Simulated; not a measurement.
# A failed many-body run on ZnWO4 (P2/c)

Aim: the G0W0 gap of ZnWO4 (P2/c). The first input has a fault.

Program: an electronic-structure code. Level of theory: G0W0 on LDA, plane waves, PAW. Results are calculated unless marked as measured.

## 1. Set-up

The structure is monoclinic, space group P2/c (No. 13). The conventional cell has a = 4.699 Å, b = 5.729 Å, c = 4.937 Å, α = 90.00°, β = 90.61°, γ = 90.00°. Nearest to Zn lie 6 O at 2.03 to 2.23 Å. Nearest to W lie 6 O at 1.80 to 2.14 Å. O has 2 W at 1.92 to 2.14 Å and 1 Zn at 2.03 Å nearest. O has 1 W at 1.80 Å and 2 Zn at 2.09 to 2.23 Å nearest. Farther neighbours and most contacts between anions are not listed.

The cell and positions come from the Crystallography Open Database and are kept as given unless a step says otherwise. Spin-orbit coupling is left out unless a step names it. The default PAW set here is soft_2. Its files were made with PBE.

## 2. First try

Contents of input.yaml:

```yaml
crystal:
  lattice:
    - [4.6986, 0.0, 0.0]
    - [0.0, 5.7293, 0.0]
    - [-0.052988409, 0.0, 4.9364156144]
  atoms:
    - { symbol: Zn, position: [0.5, 0.684, 0.25] }
    - { symbol: Zn, position: [0.5, 0.316, 0.75] }
    - { symbol: W, position: [0.0, 0.18258, 0.25] }
    - { symbol: W, position: [0.0, 0.81742, 0.75] }
    - { symbol: O, position: [0.2169, 0.1051, 0.9363] }
    - { symbol: O, position: [0.7831, 0.1051, 0.5637] }
    - { symbol: O, position: [0.7831, 0.8949, 0.0637] }
    - { symbol: O, position: [0.2169, 0.8949, 0.4363] }
    - { symbol: O, position: [0.2565, 0.3777, 0.3996] }
    - { symbol: O, position: [0.7435, 0.3777, 0.1004] }
    - { symbol: O, position: [0.7435, 0.6223, 0.6004] }
    - { symbol: O, position: [0.2565, 0.6223, 0.8996] }
kpoints:
  mp_grid: { grid: [1, 1, 1] }
hamiltonian:
  xc: lda
scf:
  occupations: { method: fixed }
gw:
  n_empty_bands: 215
  ecut_chi: 80
  qp_bands: [v4, c4]
  qp_kpoints: band_edges
  screening: { model: contour_deformation }
```

Run with:

```bash
dft run input.yaml --threads 3 --pin off --max-ram 92160MiB --backend cuda --events-out ev --progress --plain --runs-dir out --devices 1 --max-vram 13GiB
```

Numbers of over 12 decimals in the logs are rounded to 6 here.

The log of the run:

```text
GPUs: using 1 of 1 available (devices: 1).
Engine: dft, x86_64-unknown-linux-gnu
Pseudopotentials: kind: paw
Pseudopotential: Zn, paw, valence charge 12, recommended cutoff 420 eV (normal), Zn.paw
Pseudopotential: W, paw, valence charge 14, recommended cutoff 420 eV (normal), W.paw
Pseudopotential: O, paw, valence charge 6, recommended cutoff 420 eV (normal), O.paw
Functional definition: SPW92
  exchange = slater_x
  correlation = pw_c
device memory: the entry about to start is reckoned to put 0.9 GiB on a device that reports 63.7 GiB free (of which the cap on the GPU budget leaves the run 13.0 GiB)
GPU FFT provider: cuFFT
GPU libraries: cuBLAS 13.8.2, cuFFT 12.4.0, cuSOLVER 12.3.4
Crystal: 12 atoms, lattice volume = 132.887 Å³
Basis set: ecut = 420 eV, 2605 PW (Γ)
Bands: 62, of which v1, the nominal top of the filled ones, is band 50 counted from 1 (49 counted from 0)
Symmetry: 4 space group operations
Space group: P2/c (ITA 13), of the structure as read, at distance tolerance 5.1e-5 Å
k-points: 1
Non-local potential: Zn, projectors of the file, l = 0: 2, l = 1: 2, l = 2: 3, l = 3: 1
Non-local potential: W, projectors of the file, l = 0: 3, l = 1: 2, l = 2: 2, l = 3: 1
Non-local potential: O, projectors of the file, l = 0: 2, l = 1: 2, l = 2: 1
PAW form: soft (Blöchl's): semilocal exchange-correlation on the pseudo side does not see the compensation charge
PAW frozen core: Zn, regenerated for the run's functional, and the local potential with it (the file was generated under x = pbe(κ = 0.804, μ = 0.219515), c = pbe(β = 0.066725))
PAW frozen core: W, regenerated for the run's functional, and the local potential with it (the file was generated under x = pbe(κ = 0.804, μ = 0.219515), c = pbe(β = 0.066725))
PAW frozen core: O, regenerated for the run's functional, and the local potential with it (the file was generated under x = pbe(κ = 0.804, μ = 0.219515), c = pbe(β = 0.066725))
PAW one-centre angular grid: Zn, 590 points (default); XC on 64 Gauss nodes
PAW one-centre angular grid: W, 590 points (default); XC on 64 Gauss nodes
PAW one-centre angular grid: O, 110 points (default); XC on 64 Gauss nodes
Initial density: superposition of atomic densities (neutral atoms: chi_scale 0, normalization atom), corrected by the library's trained network
Initial wavefunctions: pseudopotential atomic-orbital guess
GPU buffer pool allocated for 46080 grid points (all kernels)
GPU transforms: local potential and band sums: pruned to the plane-wave sphere, on 30×40×36
Functional: x = slater, c = lda
SCF iter   1: F=—  HF=-31197.830464 eV  |F-HF|=—  |Δ(HF+E_count)|=         —  Δρ=2.75e-2  dr2=9.02e-1  ethr=1.77e-3  ⟨swp⟩=5.0  Hψ=216  notcnv=0  defer=8
preconditioner: auto → Resta (q_TF=auto, 2.602 Å⁻¹)  ε∞=7.6  [insulator: Δε(μ)=3.374 eV  Ē_g=11.516 eV  n_scr=38 (ndim 8)  ℏωp=29.5 eV  f_vac=0.028  ε∞_Penn≈7.6]
SCF iter   2: F=—  HF=-31197.665994 eV  |F-HF|=—  |Δ(HF+E_count)|=   1.64e-1  Δρ=1.00e-2  dr2=1.17e-1  ethr=9.02e-4  ⟨swp⟩=2.0  Hψ=106  notcnv=0  defer=8
SCF iter   3: F=—  HF=-31197.643755 eV  |F-HF|=—  |Δ(HF+E_count)|=   2.22e-2  Δρ=4.38e-3  dr2=1.44e-2  ethr=1.17e-4  ⟨swp⟩=2.0  Hψ=98  notcnv=0  defer=9
SCF iter   4: F=—  HF=-31197.639508 eV  |F-HF|=—  |Δ(HF+E_count)|=   4.25e-3  Δρ=1.49e-3  dr2=2.79e-3  ethr=1.44e-5  ⟨swp⟩=3.0  Hψ=93  notcnv=0  defer=10
SCF iter   5: F=—  HF=-31197.638912 eV  |F-HF|=—  |Δ(HF+E_count)|=   5.96e-4  Δρ=3.95e-4  dr2=1.45e-4  ethr=2.79e-6  ⟨swp⟩=2.0  Hψ=94  notcnv=0  defer=10
SCF iter   6: F=—  HF=-31197.638909 eV  |F-HF|=—  |Δ(HF+E_count)|=   2.87e-6  Δρ=1.65e-4  dr2=3.17e-5  ethr=1.45e-7  ⟨swp⟩=2.0  Hψ=100  notcnv=0  defer=5
SCF iter   7: F=—  HF=-31197.638899 eV  |F-HF|=—  |Δ(HF+E_count)|=   9.98e-6  Δρ=6.30e-5  dr2=7.65e-6  ethr=3.17e-8  ⟨swp⟩=2.0  Hψ=94  notcnv=0  defer=5
[...]
NSCF: frozen V_eff on 1 k-points
device memory: the entry about to start is reckoned to put 0.7 GiB on a device that reports 63.8 GiB free (of which the cap on the GPU budget leaves the run 13.0 GiB)
NSCF: frozen V_eff on 1 k-points
device memory: the entry about to start is reckoned to put 0.7 GiB on a device that reports 63.8 GiB free (of which the cap on the GPU budget leaves the run 13.0 GiB)
NSCF: frozen V_eff on 1 k-points
device memory: the entry about to start is reckoned to put 0.7 GiB on a device that reports 64.0 GiB free (of which the cap on the GPU budget leaves the run 13.0 GiB)
NSCF: frozen V_eff on 1 k-points
device memory: the entry about to start is reckoned to put 0.7 GiB on a device that reports 64.0 GiB free (of which the cap on the GPU budget leaves the run 13.0 GiB)
NSCF: frozen V_eff on 1 k-points
device memory: the entry about to start is reckoned to put 0.7 GiB on a device that reports 64.1 GiB free (of which the cap on the GPU budget leaves the run 13.0 GiB)
NSCF: frozen V_eff on 1 k-points
device memory: the entry about to start is reckoned to put 0.7 GiB on a device that reports 63.3 GiB free (of which the cap on the GPU budget leaves the run 13.0 GiB)
NSCF: frozen V_eff on 1 k-points
device memory: the entry about to start is reckoned to put 0.7 GiB on a device that reports 63.5 GiB free (of which the cap on the GPU budget leaves the run 13.0 GiB)
NSCF: frozen V_eff on 1 k-points
device memory: the entry about to start is reckoned to put 0.7 GiB on a device that reports 65.3 GiB free (of which the cap on the GPU budget leaves the run 13.0 GiB)
NSCF: frozen V_eff on 1 k-points
device memory: the entry about to start is reckoned to put 0.7 GiB on a device that reports 66.5 GiB free (of which the cap on the GPU budget leaves the run 13.0 GiB)
NSCF: frozen V_eff on 1 k-points
device memory: the entry about to start is reckoned to put 0.7 GiB on a device that reports 66.8 GiB free (of which the cap on the GPU budget leaves the run 13.0 GiB)
NSCF: frozen V_eff on 1 k-points
device memory: the entry about to start is reckoned to put 0.7 GiB on a device that reports 66.9 GiB free (of which the cap on the GPU budget leaves the run 13.0 GiB)
NSCF: frozen V_eff on 1 k-points
device memory: the entry about to start is reckoned to put 0.7 GiB on a device that reports 67.0 GiB free (of which the cap on the GPU budget leaves the run 13.0 GiB)
NSCF: frozen V_eff on 1 k-points
SCF converged after 10 iterations
Free energy (F): -31197.638898 eV
Harris-Foulkes:  -31197.638898 eV  (|F-HF|=1.42e-10)
Internal energy: -31197.638898 eV  (E = F + TS)
E sigma→0 (E₀):  -31197.638898 eV
Fermi energy:    7.994915 eV
--- Per-component energies (eV) ---
  E_band       = -416.501307
  E_kinetic    = 2544.160968
  E_local      = -7885.541799  (includes V_loc(G=0)·N_el)
  E_nonlocal   = 1652.777115
  E_hartree    = 2978.225619
  E_xc         = -1370.670204
  E_vxc        = -1317.453270  (∫ρ·V_xc dr)
  E_paw        = -21317.991037  (= ΣΔE_a)
  E_vpaw       = -1366.914443  (= ΣTr[D̂ρ^β])
  E_aug_tail   = 0.019190  (compensation charges beyond the density's cutoff)
  E_ewald      = -7803.074710
  E_core_change = 4.455960  (= ΣΔE_core)
  E_smearing   = -0.000000  (= −TS)
  E_closure    = -0.000000  (closes the sum)
  Σ components = -31197.638898   (vs F -31197.638898, Δ=0.00e0)
--- Band table (eV) ---
  k-point 0: bands = [... 46 lower, 7.5331, 7.8633, 7.9604, 7.9949, 11.5463, 11.9997, 12.0344, 12.1046, ... 8 higher]
--- G₀W₀: contour deformation, 6 samples at zero and on the imaginary axis and 0 off it, 1 q-point, 215 empty bands' worth ---
  eigenvalues of the whole cell's RPA ε∞ on this k-mesh (on a slab, of 1 + 4πα/V) = 5.0785, 5.3144, 5.4570; static W/v taken at q = 0 is 0.188643
  gw.qp_kpoints: band_edges: 1 of 1 stored k-point solved, in 1 pass; an edge of the gap read off the rows below is read off those points alone
    ik  band        ε_KS         Σx   Σc(E_QP)       V_xc       Z   E_QP_lin       E_QP  E_QP is
     0    47      7.5331   -28.3955     5.5667   -22.4741  0.7283     7.1759     7.1784  root
     0    48      7.8633   -30.6984     5.5554   -24.7095  0.7394     7.4266     7.4298  root
     0    49      7.9604   -27.1002     5.6028   -21.2644  0.7284     7.7264     7.7273  root
     0    50      7.9949   -27.7438     5.4745   -22.0231  0.7335     7.7477     7.7487  root
     0    51     11.5463   -14.9650    -4.6108   -20.9886  0.7697    12.9907    12.9591  root
     0    52     11.9997   -15.6370    -4.9088   -21.9991  0.7661    13.4894    13.4530  root
     0    53     12.0344   -17.0033    -4.6461   -23.1023  0.7630    13.5237    13.4873  root
     0    54     12.1046   -16.0523    -4.7258   -22.2786  0.7654    13.6432    13.6052  root
```

The job ended after 12 s (1 × NVIDIA H100 80GB HBM3 (shared by 6 runs) with 3 threads of AMD EPYC 7R13 (Zen 3), shared host; peak memory 1.1 GiB; 4.9 s of CPU time).

**What went wrong?**

The run ended normally, though the input holds a fault or crude settings.

The fault: G0W0 on a mesh far too coarse. So few points can't sample the density or the screening, and the band edges may lie elsewhere in the zone.

It printed a gap of 5.21 eV, which is an artefact of the settings.

## 3. A better input

Now the one-shot GW correction: screening in the RPA, then the self-energy of the levels asked for.

Changes to input.yaml since step 2:

```diff
@@ -19,3 +19,3 @@
 kpoints:
-  mp_grid: { grid: [1, 1, 1] }
+  mp_grid: { grid: [4, 2, 4] }
 hamiltonian:
@@ -25,4 +25,4 @@
 gw:
-  n_empty_bands: 215
-  ecut_chi: 80
+  n_empty_bands: 283
+  ecut_chi: 96
   qp_bands: [v4, c4]
```

The log of the run:

```text
GPUs: using 1 of 1 available (devices: 1).
[...]
GPU FFT provider: cuFFT
GPU libraries: cuBLAS 13.8.2, cuFFT 12.4.0, cuSOLVER 12.3.4
Crystal: 12 atoms, lattice volume = 132.887 Å³
Basis set: ecut = 420 eV, 2605 PW (Γ)
Bands: 62, of which v1, the nominal top of the filled ones, is band 50 counted from 1 (49 counted from 0)
Symmetry: 4 space group operations
[...]
k-points: 20 of 32
[...]
GPU buffer pool allocated for 46080 grid points (all kernels)
[...]
SCF iter   1: F=—  HF=-31197.951678 eV  |F-HF|=—  |Δ(HF+E_count)|=         —  Δρ=2.18e-2  dr2=5.83e-1  ethr=1.77e-3  ⟨swp⟩=5.0  Hψ=4366  notcnv=0  defer=191
[...]
SCF iter   9: F=-31197.822786 eV  HF=-31197.822786 eV  |F-HF|=6.69e-10  |Δ(HF+E_count)|=   1.68e-8  Δρ=3.98e-6  dr2=2.82e-8  ethr=1.00e-10  ⟨swp⟩=9.4  Hψ=4056  notcnv=0
SCF 1 converged in 9 iterations: F = -31197.822786 eV  dr2 = 2.82e-8
[...]
0    47      7.5132   -27.9638     5.0218   -22.5730  0.7335     7.1417     7.1442  root
     0    48      7.8581   -29.6115     4.9609   -24.2630  0.7433     7.4681     7.4705  root
     0    49      7.9306   -26.3304     4.8455   -21.2681  0.7337     7.7130     7.7138  root
     0    50      7.9533   -27.6096     4.7801   -22.5684  0.7414     7.6912     7.6923  root
     0    51     11.5254   -15.7356    -3.9708   -21.0212  0.7779    12.8643    12.8403  root
     0    52     11.9795   -16.3338    -4.3707   -22.0529  0.7710    13.3583    13.3278  root
     0    53     12.0122   -17.7577    -4.1167   -23.1896  0.7642    13.3577    13.3275  root
     0    54     12.0207   -16.5655    -4.3471   -22.2935  0.7647    13.4355    13.4016  root
[...]
19    51     11.8354   -15.7907    -4.5356   -21.6521  0.7738    13.1904    13.1612  root
    19    52     11.8354   -15.7907    -4.5356   -21.6521  0.7738    13.1904    13.1612  root
    19    53     12.0857   -16.7246    -4.1976   -22.2176  0.7697    13.4095    13.3810  root
    19    54     12.0857   -16.7246    -4.1976   -22.2176  0.7697    13.4095    13.3810  root
[key lines of the parts left out:]
SCF converged after 9 iterations
Free energy (F): -31197.822786 eV
Fermi energy:    8.205769 eV
```

Elapsed: 25 s, on 1 × NVIDIA H100 80GB HBM3 (shared by 6 runs) with 3 threads; peak memory 1.7 GiB; 38 s of CPU time.

Numbers from this step:

```yaml
bands_summed: 333
rpa_eps_infinity_on_this_mesh_eigenvalues: 5.081, 5.184, 5.760
plane_waves_in_the_screening_matrix: 277
q_points_in_the_mesh: 32
g0w0_gap_on_the_mesh: 4.406 eV
k_of_the_valence_top: 0.25, 0, -0.25
k_of_the_conduction_bottom: 0, -0.5, 0
starting_gap_on_the_mesh: 2.852 eV
z_at_the_valence_top: 0.7402
z_at_the_conduction_bottom: 0.7853
least_direct_g0w0_gap_on_the_computed_points: 4.458 eV
```

The gap on the mesh goes from 2.85 eV to 4.41 eV, a correction of +1.55 eV, though a band edge has moved to another state.

## 4. Results

| Property | Result |
| --- | --- |
| first try | converged after 12 s |
| better run | G0W0 gap on the mesh 4.41 eV (4×2×4 mesh, 283 empty bands, screening to 96 eV) |

What this shows: The second run differs in: mesh, empty bands and screening cutoff (eV). Bands and cutoff are finite, so the gap is not at the basis limit. The miss can reach some tenths of an eV and take either sign; the mesh is an error of its own. The 4×2×4 mesh is coarse for this cell (its supercell is 11 Å along the shortest edge). The RPA ε∞ on it, from the LDA start, is 5.08, 5.18 and 5.76; such meshes misread the long-range screening, most where the gap is narrow. A d shell, filled or nearly so, lies near the gap. One-shot GW converges very slowly in bands there, not always from below, and on a semilocal start the gap tends to come out low; starts rich in exact exchange can overshoot instead. The many-body steps are scalar-relativistic: spin-orbit coupling is not in them.

[Paths, hosts, dates, memory and timing lines, banners, echoed tables and standing remarks are left out of the program output.]

[Logs are printed without paths, hosts, clocks, repeated set-up lines and the standing remarks that a program may print on its own settings, such as how far it seeks lower states.]

[Runs of the session that timed out or met a known fault of the program may be left out.]

[Cells called generated may have been cut or substituted from an entry of the Crystallography Open Database or the Materials Project.]

[Hosts, paths, dates, database ids (printed as entryN), source tags and the programs' standing remarks are cut or masked in the printed files.]
